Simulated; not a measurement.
## InSe (layers cut from the bulk crystal): the gap up the ladder of methods

What gap does each level of theory give for InSe (layers cut from the bulk crystal), and in what time?

Program: an electronic-structure code. Level of theory: density functionals, hybrids and G0W0, plane waves, PAW. Results are calculated unless marked as measured.

## Step 1: Starting point

The cell holds 4 atoms: 2 Se and 2 In. Its edges and angles: a = 4.028 Å, b = 4.028 Å, c = 34.000 Å, α = 90.0°, β = 90.0°, γ = 120.0°. It derives from InSe. Vacuum lies along c.

The structure was relaxed with PBE-D3(BJ). At the settings of the band run the largest force is still 0.07 eV/Å. The runs that relaxed it are not among those shown. The default PAW set here is soft_1. Its files were made with PBE. The Coulomb interaction is cut off across the vacuum.

## Step 2: PBE on the 6×6×1 mesh

Levels along a band path and on the mesh show where this functional puts the band edges.

This step: DFT, PBE, plane waves, PAW.

input.yaml reads:

```yaml
crystal:
  lattice:
    - [4.0283038166, 0.0, 0.0]
    - [-2.0141519083, 3.4886134394, 0.0]
    - [0.0, 0.0, 34.0]
  atoms:
    - { symbol: Se, position: [0.3333333333, 0.6666666667, 0.4208363843] }
    - { symbol: In, position: [0.6666666667, 0.3333333333, 0.4589065086] }
    - { symbol: In, position: [0.6666666667, 0.3333333333, 0.5410934914] }
    - { symbol: Se, position: [0.3333333333, 0.6666666667, 0.5791636157] }
  periodic: [true, true, false]
kpoints:
  mp_grid: { grid: [6, 6, 1] }
  band_path:
    path:
      - [0, 0, 0]
      - [0.5, 0, 0]
      - [0.3333333333333, 0.3333333333333, 0]
      - [0, 0, 0]
    npoints: 10
hamiltonian:
  xc: pbe
  pseudopotentials: { kind: paw, paw: { folder: "./paw" } }
scf:
  occupations: { method: fermi_dirac, width: 0.02 }
  n_extra_bands: 5
output:
  eigenvalues: true
  forces: true
  stress: true
  write_density: true
  write_potential: true
  elf: true
  volumetric_format: npy
```

Launch:

```console
$ dft run input.yaml --threads 3 --pin off --max-ram 92160MiB --backend cuda --events-out ev --progress --plain --runs-dir out --devices 1 --max-vram 13GiB
```

Numbers of over 12 decimals in the logs are rounded to 6 here.

What it wrote:

```text
scf.n_extra_bands = 5 over 29 filled bands (N_el = 58.0): the run solves 34 bands
GPUs: using 1 of 1 available (devices: 1).
Engine: dft, x86_64-unknown-linux-gnu
Pseudopotentials: kind: paw
Pseudopotential: Se, paw, valence charge 16, recommended cutoff 420 eV (normal), <dir>
Pseudopotential: In, paw, valence charge 13, recommended cutoff 420 eV (normal), <dir>
Functional definition: PBE
  parameter kappa = 0.804
  parameter beta = 0.066725
  exchange = pbe_x(kappa = kappa, mu = beta*pi^2/3)
  correlation = pbe_c(beta = beta)
device memory: the entry about to start is reckoned to put 6.1 GiB on a device that reports 71.3 GiB free (of which the cap on the GPU budget leaves the run 13.0 GiB)
GPU FFT provider: cuFFT
GPU libraries: cuBLAS 13.8.2, cuFFT 12.4.0, cuSOLVER 12.3.4
Crystal: 4 atoms, lattice volume = 477.809 Å³
Basis set: ecut = 420 eV, 9353 PW (Γ), exchange–correlation on 54×54×480 points (8 copies of the dense FFT grid, shifted against one another)
Bands: 34, of which v1, the nominal top of the filled ones, is band 29 counted from 1 (28 counted from 0)
Symmetry: 12 space group operations
Space group: P-6m2 (ITA 187), of the structure as read, at distance tolerance 7.8e-5 Å
k-points: 7 of 36 (time reversal used)
Non-local potential: Se, projectors of the file, l = 0: 2, l = 1: 2, l = 2: 3, l = 3: 1
Non-local potential: In, projectors of the file, l = 0: 2, l = 1: 2, l = 2: 2, l = 3: 1
PAW form: soft (Blöchl's): semilocal exchange-correlation on the pseudo side does not see the compensation charge
PAW one-centre angular grid: Se, 590 points (default); XC on 64 Gauss nodes
PAW one-centre angular grid: In, 590 points (default); XC on 64 Gauss nodes
Initial density: superposition of atomic densities (neutral atoms: chi_scale 0, normalization atom)
Initial wavefunctions: pseudopotential atomic-orbital guess
GPU buffer pool allocated for 174960 grid points (all kernels)
GPU transforms: local potential and band sums: pruned to the plane-wave sphere, on 27×27×225
Functional: x = pbe(κ = 0.804, μ = 0.219515), c = pbe(β = 0.066725)
SCF iter   1: F=—  HF=-22136.544026 eV  |F-HF|=—  |Δ(HF+E_count)|=         —  Δρ=1.46e-2  dr2=1.98e0  ethr=3.10e-3  ⟨swp⟩=14.0  Hψ=1354  notcnv=0
preconditioner: auto → Resta (q_TF=auto, 1.920 Å⁻¹)  ε∞=1.6  [insulator: Δε(μ)=1.709 eV  Ē_g=13.159 eV  σ=0.020 eV  W_gap=1.00  n_scr=62 (ndim 8)  ℏωp=10.5 eV  f_vac=0.731  D(μ)=0.00/eV (n_scr^D=0)  ε∞_Penn≈1.6  vacuum switching on, ρ_ref=1.3e-2 e/Å³]
SCF iter   2: F=—  HF=-22136.170961 eV  |F-HF|=—  |Δ(HF+E_count)|=   3.73e-1  Δρ=7.56e-3  dr2=6.86e-1  ethr=3.10e-3  ⟨swp⟩=4.3  Hψ=481  notcnv=0  defer=7
SCF iter   3: F=—  HF=-22136.087351 eV  |F-HF|=—  |Δ(HF+E_count)|=   8.36e-2  Δρ=4.43e-3  dr2=1.41e-1  ethr=1.18e-3  ⟨swp⟩=3.9  Hψ=419  notcnv=0  defer=7
SCF iter   4: F=—  HF=-22136.078490 eV  |F-HF|=—  |Δ(HF+E_count)|=   8.86e-3  Δρ=1.98e-3  dr2=2.42e-2  ethr=2.42e-4  ⟨swp⟩=2.7  Hψ=358  notcnv=0  defer=7
SCF iter   5: F=—  HF=-22136.076748 eV  |F-HF|=—  |Δ(HF+E_count)|=   1.74e-3  Δρ=4.40e-4  dr2=9.98e-4  ethr=4.17e-5  ⟨swp⟩=3.1  Hψ=427  notcnv=0  defer=7
SCF iter   6: F=—  HF=-22136.077020 eV  |F-HF|=—  |Δ(HF+E_count)|=   2.71e-4  Δρ=1.20e-4  dr2=4.88e-5  ethr=1.72e-6  ⟨swp⟩=3.3  Hψ=547  notcnv=0  defer=7
SCF iter   7: F=—  HF=-22136.077184 eV  |F-HF|=—  |Δ(HF+E_count)|=   1.65e-4  Δρ=3.77e-5  dr2=4.34e-6  ethr=8.42e-8  ⟨swp⟩=3.0  Hψ=426  notcnv=0  defer=6
SCF iter   8: F=—  HF=-22136.077202 eV  |F-HF|=—  |Δ(HF+E_count)|=   1.73e-5  Δρ=7.30e-6  dr2=2.55e-7  ethr=7.49e-9  ⟨swp⟩=2.9  Hψ=471  notcnv=0  defer=6
SCF iter   9: F=-22136.077201 eV  HF=-22136.077201 eV  |F-HF|=5.05e-8  |Δ(HF+E_count)|=   5.39e-7  Δρ=3.85e-6  dr2=3.89e-8  ethr=1.72e-10  ⟨swp⟩=21.7  Hψ=2831  notcnv=0
SCF 1 converged in 9 iterations: F = -22136.077201 eV  dr2 = 3.89e-8
[...]
device memory: the entry about to start is reckoned to put 4.1 GiB on a device that reports 74.7 GiB free (of which the cap on the GPU budget leaves the run 13.0 GiB)
NSCF: frozen V_eff on 31 k-points
WARN: The output density's exchange-correlation potential varies sharply where the density is thin. Do not read a vacuum level from v_tot or v_xc, or from such a field of the output density. On a cell that repeats whose density bears no net charge and no dipole along the vacuum's axis use v_es (v_loc + v_h of the components); under efield.dipole_correction with no amplitude use v_es + v_field, which holds any externa [...]
SCF converged after 9 iterations
Free energy (F): -22136.077201 eV
Harris-Foulkes:  -22136.077201 eV  (|F-HF|=5.05e-8)
Internal energy: -22136.077201 eV  (E = F + TS)
E sigma→0 (E₀):  -22136.077201 eV
Fermi energy:    -5.159811 eV
--- Per-component energies (eV) ---
  E_band       = -1634.489258
  E_kinetic    = 657.163690
  E_local      = -136197.251349  (includes V_loc(G=0)·N_el)
  E_nonlocal   = -54.369976
  E_hartree    = 67624.886731
  E_xc         = -455.128584
  E_vxc        = -358.158766  (∫ρ·V_xc dr)
  E_paw        = -12679.372982  (= ΣΔE_a)
  E_vpaw       = -931.654538  (= ΣTr[D̂ρ^β])
  E_aug_tail   = -0.000450  (compensation charges beyond the density's cutoff)
  E_ewald      = 58967.995719
  E_smearing   = -0.000000  (= −TS)
  E_closure    = 0.000000  (closes the sum)
  Σ components = -22136.077201   (vs F -22136.077201, Δ=0.00e0)
--- Forces (eV/Å), atoms counted from 1 ---
  atom   1  Se    -0.00000000    -0.00000000    -0.07313143
  atom   2  In     0.00000000     0.00000000    -0.06070126
  atom   3  In     0.00000000     0.00000000     0.06070126
  atom   4  Se    -0.00000000    -0.00000000     0.07313143
  max |Σ_I F_I| component: 3.98e-17 eV/Å
--- 2D stress c σ (N/m, compression-positive) ---
        1.101733      -0.000000       0.000000
       -0.000000       1.101733       0.000000
        0.000000       0.000000       0.000000
  P = ½ c Tr σ = 1.1017 N/m
--- Band table (eV; the first three rows and the last of 7) ---
  k-point 0: bands = [... 25 lower, -6.4382, -6.3646, -6.3646, -6.0586, -4.3656, -3.1482, -0.9146, -0.9146, ... 1 higher]
  k-point 1: bands = [... 25 lower, -7.3831, -6.7433, -6.6354, -5.9900, -3.4513, -2.4829, -1.5791 (-1.5791°), -0.7131, ... 1 higher]
  k-point 2: bands = [... 25 lower, -7.6801, -7.2545, -7.0966, -6.3294, -3.4732, -3.3496, -1.4472, -1.1609, ... 1 higher]
  k-point 6: bands = [... 25 lower, -8.7165, -7.7046, -7.2468, -7.0580, -3.4145, -2.8806, -1.9436, -0.9341, ... 1 higher]
  ° read free of the cell's end (the report's vacuum.weakly_bound_levels)
```

It took 25 s on 1 × NVIDIA H100 80GB HBM3 (shared by 6 runs) with 3 threads of AMD EPYC 7R13 (Zen 3), shared host; peak memory 1.1 GiB; 5.5 s of CPU time.

Numbers from this step:

```
filled bands                    : 29
gap                             : 1.622 eV
valence top at                  : k = (0.100, 0.100, 0.000)
conduction bottom at            : Γ
least direct gap                : 1.693 eV
cell height                     : 34 Å
thickness between outer atoms   : 5.383 Å
ionisation potential (top face) : 5.987 eV
electron affinity (top face)    : 4.366 eV
```

Over mesh and path the gap is 1.622 eV, from k = (0.100, 0.100, 0.000) to k = Γ. The least direct gap found is 1.693 eV, at k = Γ. On the 6×6×1 mesh alone the same run gives 1.624 eV, so that mesh misses an edge of PBE: 1.624 − 1.622 = +0.002 eV. The program's warnings for this run: xc potential rough in thin density.

## Step 3: PBE+SOC on the 6×6×1 mesh

This run has two-component orbitals with spin-orbit coupling.

This step: DFT, PBE with spin-orbit coupling, plane waves, PAW.

input.yaml: that of step 2 with these lines changed.

```diff
@@ -22,6 +22,9 @@
   xc: pbe
-  pseudopotentials: { kind: paw, paw: { folder: "./paw" } }
+  pseudopotentials: { kind: paw_fr, paw: { folder: "./paw" } }
 scf:
-  occupations: { method: fermi_dirac, width: 0.02 }
-  n_extra_bands: 5
+  occupations: { method: fixed }
+  n_extra_bands: 10
+magnetization:
+  noncollinear: true
+  spin_orbit: true
 output:
```

What it wrote:

```text
[...]
GPUs: using 1 of 1 available (devices: 1).
[...]
non-collinear run that drives no moment, with spin-orbit: no starting moment large enough to seed its density (crystal.atoms[].spin), no starting occupations that ask for one, no magnetisation constraint and no magnetic field, so the semilocal B_xc is pinned to zero
[...]
GPU FFT provider: cuFFT
GPU libraries: cuBLAS 13.8.2, cuFFT 12.4.0, cuSOLVER 12.3.4
Crystal: 4 atoms, lattice volume = 477.809 Å³
Basis set: ecut = 420 eV, 9353 PW (Γ), exchange–correlation on 54×54×480 points (8 copies of the dense FFT grid, shifted against one another)
Bands: 68, of which v1, the nominal top of the filled ones, is band 58 counted from 1 (57 counted from 0)
Symmetry: 12 space group operations + 12 with time reversal
[...]
k-points: 7 of 36 (time reversal used)
[...]
atom   1  Se     0.00000000    -0.00000000    -0.06979014
  atom   2  In     0.00000000     0.00000000    -0.05511241
  atom   3  In     0.00000000     0.00000000     0.05511241
  atom   4  Se     0.00000000    -0.00000000     0.06979014
  max |Σ_I F_I| component: 3.48e-17 eV/Å
--- 2D stress c σ (N/m, compression-positive) ---
        1.078418      -0.000000       0.000000
        0.000000       1.078418       0.000000
        0.000000       0.000000       0.000000
  P = ½ c Tr σ = 1.0784 N/m
--- Band table (eV; the first three rows and the last of 7) ---
  k-point 0: bands = [... 54 lower, -6.2196, -6.2196, -5.9911, -5.9911, -4.3572, -4.3572, -3.1554, -3.1554, ... 6 higher]
  k-point 1: bands = [... 54 lower, -6.6426, -6.6426, -5.9634, -5.9634, -3.4432, -3.4432, -2.4933, -2.4933, ... 6 higher]
  k-point 2: bands = [... 54 lower, -7.1095, -7.1095, -6.3113, -6.3113, -3.4755, -3.4755, -3.3390, -3.3390, ... 6 higher]
  k-point 6: bands = [... 54 lower, -7.2769, -7.2205, -7.1007, -7.0072, -3.4197, -3.3960, -2.9465, -2.8095, ... 6 higher]
  ° read free of the cell's end (the report's vacuum.weakly_bound_levels)
[key lines of the parts left out:]
SCF converged after 9 iterations
Magnetization: |M| = 0.0000 μB,  M = (+0.0000, +0.0000, +0.0000) μB
Free energy (F): -22140.246282 eV
Fermi energy:    -5.963387 eV
```

It took 23 s on 1 × NVIDIA H100 80GB HBM3 (shared by 6 runs) with 3 threads; peak memory 1.9 GiB; 15 s of CPU time.

This step gave:

- filled bands: 58
- gap: 1.599 eV
- valence top at: k = (0.067, 0.067, 0.000)
- conduction bottom at: Γ
- least direct gap: 1.634 eV
- cell height: 34 Å
- thickness between outer atoms: 5.383 Å
- ionisation potential (top face): 5.956 eV
- electron affinity (top face): 4.357 eV

Over mesh and path the gap is 1.599 eV, from k = (0.067, 0.067, 0.000) to k = Γ. The least direct gap found is 1.634 eV, at k = Γ. On the 6×6×1 mesh alone the same run gives 1.606 eV, so that mesh misses an edge of PBE+SOC: 1.606 − 1.599 = +0.007 eV. PBE+SOC against PBE: 1.599 − 1.622 = −0.023 eV. Mesh, set of files and cutoff are the same, but the valence top lies at another k point, so this need not be the shift of one pair of states.

## Step 4: r2SCAN on the 6×6×1 mesh

r2SCAN is a meta-GGA: it depends on the kinetic-energy density as well as on the density and its gradient.

This step: DFT, r2SCAN, plane waves, PAW.

input.yaml, the sections that differ from step 3:

```yaml
kpoints:
  mp_grid: { grid: [6, 6, 1] }
  band_path:
    path:
      - [0.0, 0.0, 0.0]
      - [0.5, 0.0, 0.0]
      - [0.3333333333, 0.3333333333, 0.0]
      - [0.1, 0.1, 0.0]
    npoints: 1
hamiltonian:
  xc: r2scan
  pseudopotentials: { kind: paw, paw: { folder: "./paw" } }
scf:
  occupations: { method: fixed }
  n_extra_bands: 5
# crystal, output: as in step 3
# magnetization: removed
```

What it wrote:

```text
[...]
GPUs: using 1 of 1 available (devices: 1).
[...]
GPU FFT provider: cuFFT
GPU libraries: cuBLAS 13.8.2, cuFFT 12.4.0, cuSOLVER 12.3.4
Crystal: 4 atoms, lattice volume = 477.809 Å³
Basis set: ecut = 500 eV, 12225 PW (Γ), exchange–correlation on 120×120×1000 points (64 copies of the dense FFT grid, shifted against one another)
[...]
k-point 1: bands = [... 25 lower, -7.7339, -7.0967, -6.9858, -6.2946, -3.3631, -2.3821, -1.4372 (-1.4372°), -0.6604, ... 1 higher]
  k-point 2: bands = [... 25 lower, -8.0397, -7.6211, -7.4587, -6.6526, -3.4725, -3.2740, -1.3128, -1.0299, ... 1 higher]
  k-point 6: bands = [... 25 lower, -9.1034, -8.0701, -7.6103, -7.4095, -3.4933, -2.8082, -1.9123, -0.8203, ... 1 higher]
  ° read free of the cell's end (the report's vacuum.weakly_bound_levels)
[key lines of the parts left out:]
SCF converged after 9 iterations
Free energy (F): -22182.694690 eV
Fermi energy:    -6.294572 eV
P = ½ c Tr σ = -0.2974 N/m
```

Wall time 18 s (1 × NVIDIA H100 80GB HBM3 (shared by 6 runs) with 3 threads); peak memory 1.6 GiB.

This step gave:

```yaml
gap: 2.048 eV
valence_top_at: k = (0.100, 0.100, 0.000)
conduction_bottom_at: Γ
least_direct_gap: 2.103 eV
ionisation_potential_top_face: 6.292 eV
electron_affinity_top_face: 4.244 eV
```

Over mesh and listed points the gap is 2.048 eV, from k = (0.100, 0.100, 0.000) to k = Γ. The least direct gap found is 2.103 eV, at k = Γ. On the 6×6×1 mesh alone the same run gives 2.050 eV, so that mesh misses an edge of r2SCAN: 2.050 − 2.048 = +0.002 eV. r2SCAN against PBE: 2.048 − 1.622 = +0.426 eV. The runs also differ in plane-wave cutoff (420 eV and 500 eV), so how much of this comes from the functional alone is not known. The program's warnings for this run: xc potential rough in thin density.

## Step 5: HSE06 on the 6×6×1 mesh

HSE06 mixes in a quarter of exact exchange at short range.

This step: DFT, HSE06, plane waves, PAW.

input.yaml: that of step 4 with these lines changed.

```diff
@@ -21,3 +21,3 @@
 hamiltonian:
-  xc: r2scan
+  xc: hse06
   pseudopotentials: { kind: paw, paw: { folder: "./paw" } }
@@ -26,6 +26,5 @@
   n_extra_bands: 5
+  convergence: { dr2_threshold: 1.0e-10 }
 output:
   eigenvalues: true
-  forces: true
-  stress: true
   write_density: true
```

What it wrote:

```text
[...]
GPUs: using 1 of 1 available (devices: 1).
[...]
davidson cushion auto → on  (no smearing: the cushion is to keep the highest requested band from converging to the state above it; pin scf.eigensolver.cushion to override)
[...]
GPU FFT provider: cuFFT
GPU libraries: cuBLAS 13.8.2, cuFFT 12.4.0, cuSOLVER 12.3.4
Crystal: 4 atoms, lattice volume = 477.809 Å³
Basis set: ecut = 420 eV, 9353 PW (Γ)
[...]
k-point 0: bands = [... 25 lower, -7.0678, -6.9881, -6.9881, -6.5944, -4.1353, -2.8791, -0.5704, -0.5704, ... 1 higher]
  k-point 1: bands = [... 25 lower, -8.0868, -7.3978, -7.2836, -6.5402, -3.1789, -2.2316, -1.2632, -0.3802, ... 1 higher]
  k-point 2: bands = [... 25 lower, -8.4329, -7.9555, -7.7900, -6.9045, -3.3525, -3.0583, -1.1850, -0.8725, ... 1 higher]
  k-point 6: bands = [... 25 lower, -9.5527, -8.4731, -7.9831, -7.6704, -3.3625, -2.5403, -1.7414, -0.6398, ... 1 higher]
  the weakly bound empty levels are not read free of the cell's end (exact_exchange)
[key lines of the parts left out:]
Free energy (F): -22147.097382 eV
Fermi energy:    -6.540171 eV
```

Elapsed: 59 s, on 1 × NVIDIA H100 80GB HBM3 (shared by 6 runs) with 3 threads; peak memory 1.8 GiB.

Numbers from this step:

- gap: 2.402 eV
- valence top at: k = (0.100, 0.100, 0.000)
- conduction bottom at: Γ
- least direct gap: 2.459 eV
- ionisation potential (top face): 6.538 eV
- electron affinity (top face): 4.135 eV
- exact-exchange fraction: 0.25

Over mesh and listed points the gap is 2.402 eV, from k = (0.100, 0.100, 0.000) to k = Γ. The least direct gap found is 2.459 eV, at k = Γ. On the 6×6×1 mesh alone the same run gives 2.405 eV, so that mesh misses an edge of HSE06: 2.405 − 2.402 = +0.003 eV. HSE06 against PBE: 2.402 − 1.622 = +0.780 eV, with the same mesh, files and cutoff, and both edges at the same k points. The program's warnings for this run: xc potential rough in thin density.

## Step 6: PBE0 on the 6×6×1 mesh

PBE0 mixes in a quarter of exact exchange at all distances.

This step: DFT, PBE0, plane waves, PAW.

input.yaml: that of step 5 with these lines changed.

```diff
@@ -21,3 +21,3 @@
 hamiltonian:
-  xc: hse06
+  xc: pbe0
   pseudopotentials: { kind: paw, paw: { folder: "./paw" } }
@@ -26,3 +26,2 @@
   n_extra_bands: 5
-  convergence: { dr2_threshold: 1.0e-10 }
 output:
```

What it wrote:

```text
[...]
GPUs: using 1 of 1 available (devices: 1).
[...]
GPU FFT provider: cuFFT
GPU libraries: cuBLAS 13.8.2, cuFFT 12.4.0, cuSOLVER 12.3.4
Crystal: 4 atoms, lattice volume = 477.809 Å³
Basis set: ecut = 420 eV, 9353 PW (Γ)
Bands: 34, of which v1, the nominal top of the filled ones, is band 29 counted from 1 (28 counted from 0)
Symmetry: 12 space group operations
[...]
k-points: 7 of 36 (time reversal used)
[...]
k-point 0: bands = [... 25 lower, -7.4188, -7.3347, -7.3347, -6.9513, -3.8362, -2.5592, -0.2075, -0.2075, ... 1 higher]
  k-point 1: bands = [... 25 lower, -8.4613, -7.7547, -7.6363, -6.8927, -2.8511, -1.8960, -0.9114, -0.0539, ... 1 higher]
  k-point 2: bands = [... 25 lower, -8.8182, -8.3223, -8.1522, -7.2591, -3.0301, -2.7183, -0.8346, -0.5178, ... 1 higher]
  k-point 6: bands = [... 25 lower, -9.9544, -8.8635, -8.3558, -8.0332, -3.0404, -2.1851, -1.3909, -0.2784, ... 1 higher]
  the weakly bound empty levels are not read free of the cell's end (exact_exchange)
[key lines of the parts left out:]
Free energy (F): -22145.560673 eV
Fermi energy:    -6.892683 eV
```

Wall time 44 s (1 × NVIDIA H100 80GB HBM3 (shared by 6 runs) with 3 threads); peak memory 1.7 GiB; 45 s of CPU time.

Numbers from this step:

```
gap                             : 3.054 eV
valence top at                  : k = (0.100, 0.100, 0.000)
conduction bottom at            : Γ
least direct gap                : 3.115 eV
ionisation potential (top face) : 6.890 eV
electron affinity (top face)    : 3.836 eV
exact-exchange fraction         : 0.25
```

Over mesh and listed points the gap is 3.054 eV, from k = (0.100, 0.100, 0.000) to k = Γ. The least direct gap found is 3.115 eV, at k = Γ. On the 6×6×1 mesh alone the same run gives 3.057 eV, so that mesh misses an edge of PBE0: 3.057 − 3.054 = +0.003 eV. PBE0 against HSE06: 3.054 − 2.402 = +0.652 eV, with the same mesh, files and cutoff, and both edges at the same k points. The program's warnings for this run: xc potential rough in thin density.

(Part 1 of 2 ends here.)

[Paths, hosts, dates, memory and timing lines, banners, echoed tables and standing remarks are left out of the program output.]

[Logs are printed without paths, hosts, clocks, repeated set-up lines and the standing remarks that a program may print on its own settings, such as how far it seeks lower states.]

[Runs of the session that timed out or met a known fault of the program may be left out.]

[Cells called generated may have been cut or substituted from an entry of the Crystallography Open Database or the Materials Project.]

[Hosts, paths, dates, database ids (printed as entryN), source tags and the programs' standing remarks are cut or masked in the printed files.]
